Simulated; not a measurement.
# The vacancy V_O in SrO (Fm-3m) at charge +1, part 2 of 2

One charge state (+1) of a vacancy in SrO (Fm-3m), run in a cell of 54 host atoms with 1 O taken out.

Plane-wave PAW DFT, r2SCAN; relaxation and single points of a defect supercell at fixed charge in a uniform background.

So far: The structure; Relaxing the atoms, r2SCAN.

## (3) Single point

Level of this step: plane-wave PAW DFT, r2SCAN; single point of a charged defect supercell on the structure relaxed with r2SCAN; PAW set soft_1.

Defect states can disperse in a cell of this size, so the energy is taken again at a 2×2×2 shifted mesh, on the relaxed structure. This run also reports how far each state near the gap is spread, and the spin density at the nuclei.

The sampling is now a 2×2×2 shifted mesh.

qp1_M1.point/input.yaml reads:

```yaml
crystal:
  checkpoint: "../qp1_M1.relax.run"
  host: checkpoint
total_charge: 1
basis:
  ecutwfc: 500
  xc_grid: 2
hamiltonian:
  xc: r2scan
  pseudopotentials: { kind: paw, paw: { folder: soft_1 } }
kpoints:
  mp_grid: { grid: [2, 2, 2], shift: [0.5, 0.5, 0.5] }
magnetization:
  spin_polarized: true
  initial_magnetization: 1
  spin_locking: { lock_magnetization: hard }
scf:
  occupations: { method: fermi_dirac, width: 0.01 }
  max_iter: 60
output:
  forces: true
  eigenvalues: true
  charged_corrections:
    epsilon: 3.86
    static_epsilon: 21.43
    defect_position: [0.666667, 0.666667, 0.333333]
  eigenstates: { localisation: true }
  populations: true
  efg: {}
checkpoint:
  read: "../qp1_M1.relax.run"
  write: "../qp1_M1.point.run"
  compress: false
  write_wavefunctions: false
  write_every: 100000
```

Launch:

```
dft run input.yaml --threads 8 --pin off --max-ram 15073MiB --backend cpu --events-out ev --progress --plain --runs-dir out
```

Numbers of over 12 decimals in the logs are rounded to 6 here.

The program printed:

```text
[...]
crystal.checkpoint: the structure is that of <dir>, a `relax` run, at its step 4: its result, under r2scan at a charge of 1 e; 53 atoms read, 0 with a starting moment; crystal.structure_sha256 for this input is
Sr: output.efg is read without spin–orbit coupling, which moves field gradients at and beside such atoms by some per cent and up to a factor of two; PAW files take it under magnetization.noncollinear and magnetization.spin_orbit
[...]
Crystal: 53 atoms, lattice volume = 927.516 Å³
Basis set: ecut = 500 eV, 23505 PW (Γ), exchange–correlation on 160×160×160 points (8 copies of the dense FFT grid, shifted against one another)
Bands: 266, of which v1, the nominal top of the filled ones, is band 213 counted from 1 (212 counted from 0)
Symmetry: 1 space group operations
[...]
k-points: 4 of 8 (time reversal used)
[...]
Stability of the state it starts from, as read at its close in the collinear treatment: not read, because the mixer in use, unlike msr1, does not test its closes by its own steps (another_mixer); its run was given moments
Starting moments: Σ|m| = 1 μB on 53 of 53 sites; this step starts from the density that it was given
[...]
SCF iter   1: F=—  HF=-110868.858260 eV  |F-HF|=—  |Δ(HF+E_count)|=         —  Δρ=2.62e-4 (↑2.47e-4 ↓2.62e-4)  dr2=2.54e-3  dr2_τ=3.20e-5  dr2_m=3.56e-5  M=1.000 μB ∫|m|=1.037 μB  β_m=1.20  ethr=2.94e-7  ⟨swp⟩=14.9  Hψ=21951  notcnv=0  defer=12
eigensolver tolerance schedule calibrated: the retry pair's looser diagonalisation under-reported the residual by θ = 0.51 (0.13/decade); [...]
[...]
SCF iter   2: F=—  HF=-110868.857962 eV  |F-HF|=—  |Δ(HF+E_count)|=   2.98e-4  Δρ=1.06e-4 (↑1.02e-4 ↓1.06e-4)  dr2=4.65e-4  dr2_τ=8.43e-6  dr2_m=9.21e-7  M=1.000 μB ∫|m|=1.038 μB  β_m=1.20  ethr=2.94e-7  ⟨swp⟩=2.5  Hψ=3329  notcnv=0  defer=77  κ⁻¹=1.0e0(r=1)
[...]
SCF iter   8: F=-110868.859483 eV  HF=-110868.859483 eV  |F-HF|=7.58e-9  |Δ(HF+E_count)|=   1.42e-8  Δρ=8.80e-7 (↑8.77e-7 ↓8.80e-7)  dr2=1.99e-8  dr2_τ=3.26e-10  dr2_m=3.05e-10  M=1.000 μB ∫|m|=1.040 μB  ethr=7.74e-12  ⟨swp⟩=4.1  Hψ=6199  notcnv=0
SCF 1 converged in 8 iterations: F = -110868.859483 eV  dr2 = 1.99e-8
[...]
this state was not tested for a lower state beside it, because the mixer in use, unlike msr1, does not test its closes by its own steps (another_mixer; see scf.mixing.algorithm and scf.lower_state_search)
SCF converged after 8 iterations
Magnetization: 1.0000 μB (213.0000 up, 212.0000 down)
Absolute magnetization: 1.0379 μB (∫|ρ↑−ρ↓|, with the PAW one-centre terms)
[...]
Per-site moments (μB) at R_I (Å): [(0.000124109, 1.061003), (0.00615111, 1.014463), (0.000124253, 1.061768), [... 50 left out ...]
Free energy (F): -110868.859483 eV
[...]
Internal energy: -110868.859483 eV  (E = F + TS)
E sigma→0 (E₀):  -110868.859483 eV
Fermi energy:    10.077857 (↑ 10.398427, ↓ 9.120027) eV
[...]
--- Forces (eV/Å), atoms counted from 1 ---
  atom   1  Sr     0.00015276     0.00353846     0.00501321
  atom   2  O      0.00537373     0.00606845    -0.00376435
  [... 7 atoms left out ...]
  atom  10  O      0.00928297    -0.00498726    -0.00003845
  [... 3 atoms left out ...]
  atom  14  O      0.00300104     0.00092545    -0.01078339
  [... 12 atoms left out ...]
  atom  27  Sr     0.00675058     0.00011461     0.03506138
  [... 3 atoms left out ...]
  atom  31  Sr     0.00494031     0.02301982     0.00208391
  [... 1 atom left out ...]
  atom  33  Sr    -0.02642097    -0.00689597     0.00175942
  [... 9 atoms left out ...]
  atom  43  Sr     0.03003830     0.00261359     0.00526112
  [... 1 atom left out ...]
  atom  45  Sr    -0.00268579    -0.03136893     0.00742553
  atom  46  O      0.00501480    -0.00234108     0.00571918
  [... 1 atom left out ...]
  atom  48  O     -0.00240700    -0.00485731    -0.00376990
  atom  49  Sr    -0.00020940    -0.00190311    -0.02447984
  [... 4 atoms left out ...]
  max |Σ_I F_I| component: 2.52e-3 eV/Å
--- PAW observables at the nuclei: V_zz in 10²¹ V/m², potentials from the cell's mean, atoms counted from 1 ---
  [... 18 lines on atoms farther from the defect left out ...]
  atom  10  O  V_zz =    +0.390652   η = 0.3960   by run symmetry: allowed
            electrostatic potential = -625.863323 V   contact ρ = 2155.809518 e/Å³   contact ρ_s (e/Å³): all electrons +0.025195, valence +0.030908
  [... 6 lines on atoms farther from the defect left out ...]
  atom  14  O  V_zz =    +0.393722   η = 0.4145   by run symmetry: allowed
[...]
atom  27  Sr V_zz =    +6.651357   η = 0.0007   by run symmetry: allowed
[...]
atom  31  Sr V_zz =    +6.717145   η = 0.0041   by run symmetry: allowed
[...]
atom  33  Sr V_zz =    +6.691147   η = 0.0063   by run symmetry: allowed
[...]
atom  43  Sr V_zz =    +6.670326   η = 0.0017   by run symmetry: allowed
[...]
atom  45  Sr V_zz =    +6.669918   η = 0.0039   by run symmetry: allowed
[...]
atom  46  O  V_zz =    +0.388825   η = 0.3984   by run symmetry: allowed
[...]
atom  48  O  V_zz =    +0.391141   η = 0.3796   by run symmetry: allowed
[...]
atom  49  Sr V_zz =    +6.725811   η = 0.0031   by run symmetry: allowed
[...]
--- Charged-cell corrections in eV (Makov–Payne, q = +1.000 e, ε = 3.860 of the electrons, 21.430 with the ions) ---
[...]
E_corr1          = +0.552417  (monopole, q²α_M/2εL)
  F Makov-Payne    = n/a  (the rows are of the electrons' constant alone; dft place-levels tells what screens the charge)
[...]
--- Band table (eV; the first three rows and the last of 8) ---
[...]
[... further k-points left out ...]
--- Löwdin populations: 53 sites ---
  site symbol       q [e]    m [muB]
     0     Sr      8.3313     0.0006
     1      O      7.3714     0.0073
  [... 7 atoms left out ...]
     9      O      7.3750     0.0063
  [... 3 atoms left out ...]
    13      O      7.3750     0.0063
  [... 12 atoms left out ...]
    26     Sr      8.3915     0.0841
  [... 3 atoms left out ...]
    30     Sr      8.3919     0.0845
  [... 1 atom left out ...]
    32     Sr      8.3919     0.0845
  [... 9 atoms left out ...]
    42     Sr      8.3916     0.0842
  [... 1 atom left out ...]
    44     Sr      8.3916     0.0842
    45      O      7.3751     0.0062
  [... 1 atom left out ...]
    47      O      7.3750     0.0063
    48     Sr      8.3919     0.0845
  [... 4 atoms left out ...]
  spilling = 0.018725 (of n_electrons = 425.000000)
```

Wall time 2.3 min (8 threads of Intel Xeon Platinum 8375C at 2.90GHz (Ice Lake), shared host); peak memory 10 GiB.

The column dr2 measures how far the density is from self-consistency, as an energy; F and HF (Harris–Foulkes) agree once it is small.

Under r2SCAN at a 2×2×2 shifted mesh the largest force component on this structure is 0.04 eV/Å.

From eigenstates.tsv, first k-point; energies on the run's zero. The participation number counts the atoms that a state is spread over, of 53; bands count from 0.

```csv
spin,band,energy (eV),occupation,participation,largest share on,share
down,206,7.309,1.00,20.7,O26,0.07
down,207,7.324,1.00,19.0,O6,0.09
down,208,7.325,1.00,19.1,O6,0.09
down,209,7.329,1.00,18.3,O42,0.08
down,210,7.404,1.00,20.4,O28,0.07
down,211,7.405,1.00,20.4,O42,0.07
down,212,10.828,0.00,10.0,Sr31,0.13
down,213,11.731,0.00,48.3,Sr9,0.03
down,214,11.731,0.00,48.3,Sr21,0.03
down,215,11.749,0.00,46.9,Sr5,0.04
down,216,12.207,0.00,47.5,Sr5,0.03
up,207,7.321,1.00,18.7,O6,0.09
up,208,7.322,1.00,18.7,O6,0.09
up,209,7.327,1.00,18.1,O42,0.08
up,210,7.402,1.00,20.2,O28,0.07
up,211,7.402,1.00,20.2,O42,0.07
up,212,9.264,1.00,8.8,Sr31,0.14
up,213,11.724,0.00,47.9,Sr31,0.03
up,214,11.724,0.00,47.9,Sr49,0.03
up,215,11.725,0.00,45.5,Sr45,0.04
up,216,12.192,0.00,46.9,Sr49,0.03
up,217,12.192,0.00,46.9,Sr31,0.03
```

Under r2SCAN at the first k-point of a 2×2×2 shifted mesh, the highest filled state is spin up, spread over 9 of 53 atoms, and the lowest empty one, 1.56 eV above it, is spin down, spread over 10 of 53 atoms.

Löwdin populations of the atoms near the centre, and their excess over far atoms of the same element, which can also hold differences between inequivalent host sites (the log counts sites from 0):

```csv
atom,distance from the centre (Å),electrons,excess
Sr43,2.70,8.392,0.061
Sr49,2.70,8.392,0.061
Sr45,2.70,8.392,0.061
Sr31,2.70,8.392,0.061
Sr27,2.70,8.392,0.060
Sr33,2.70,8.392,0.061
O10,3.62,7.375,0.003
O14,3.62,7.375,0.003
```

The atoms' spheres hold 0.19 of the 1 μB, none over 0.02 μB.

Isotropic hyperfine couplings from the contact spin densities (Fermi contact term with core polarisation, no dipolar part), the largest:

```csv
atom,isotope,distance from the centre (Å),contact spin density (e/Å³),A (MHz)
Sr31,87Sr,2.70,1.47,-42.4
Sr49,87Sr,2.70,1.47,-42.4
Sr33,87Sr,2.70,1.47,-42.4
Sr43,87Sr,2.70,1.47,-42.2
Sr45,87Sr,2.70,1.46,-42.2
Sr27,87Sr,2.70,1.46,-42.1
O12,17O,5.16,0.0498,-4.5
O8,17O,5.16,0.0498,-4.5
O30,17O,5.16,0.0498,-4.5
O24,17O,5.16,0.0498,-4.5
```

From the caveats of place-levels on the r2SCAN run of this state at a 2×2×2 shifted mesh, each cut to its opening words:

- charge +1 (1 μB): its alignment with the host at atomic sites is doubtful: the cell is too small to show whether the defect's potential has decayed: take a larger one
- charge +1 (1 μB): flagged: stability check not made

## (4) Outcome

```yaml
charge: +1
total_moment: 1.00 μB, locked in the input
energy_gained_in_the_first_finished_relaxation_of_this_state_as_set_up: 0.88 eV, from the randomly displaced start
largest_displacement_from_the_ideal_sites: 0.12 Å
atoms_nearest_to_the_centre: Sr 2.70, Sr 2.70, Sr 2.70, Sr 2.70, Sr 2.70, Sr 2.70 Å
correction_by_place_levels_image_charge_and_alignment_r2scan: 0.05 eV
highest_filled_state_at_the_first_k_point: spin up, spread over 9 of 53 atoms
lowest_empty_state_at_the_first_k_point: 1.56 eV above it, spin down, spread over 10 of 53 atoms
largest_contact_hyperfine_coupling: -42 MHz (87Sr, Sr31)
```

What this shows: At charge +1 the cell relaxes by 0.88 eV from its start (a figure that depends in part on that start) in its first finished relaxation; after the last one (r2SCAN) atoms stand up to 0.12 Å from the ideal sites; at the first k-point the highest filled state is spread over 9 of 53 atoms and the lowest empty one lies 1.56 eV above it. place-levels (r2SCAN) holds charge +1 at 1 μB, and puts (+2/+1) at 1.55 eV and (+1/0) at 3.24 eV above the valence top, with a gap of 3.80 eV. The energy fell by 0.877 eV from the randomly displaced start; against the sites as typed, Sr27 ends farthest off, by 0.12 Å, once the mean shift is taken out. Against a neutral run at the same places, place-levels reads the difference in charge as narrow (0.93 Å where it is widest against the cell, wide from 1.55 Å); the carrier so read can be that of either run. What this leaves open: r2SCAN makes the gap too small and tends to spread out bound carriers.

[Logs are printed without paths, hosts, clocks, repeated set-up lines and the standing remarks that a program may print on its own settings, such as how far it seeks lower states.]

[Hosts, paths, dates, database ids (printed as entryN), source tags and the programs' standing remarks are cut or masked in the printed files.]

[A defect's name tells the site on which it was built; relaxed atoms can leave that site.]

[For some hosts the program warned that the k-mesh of the response run may be too coarse for force constants and the static dielectric constant; such warnings are not shown here.]
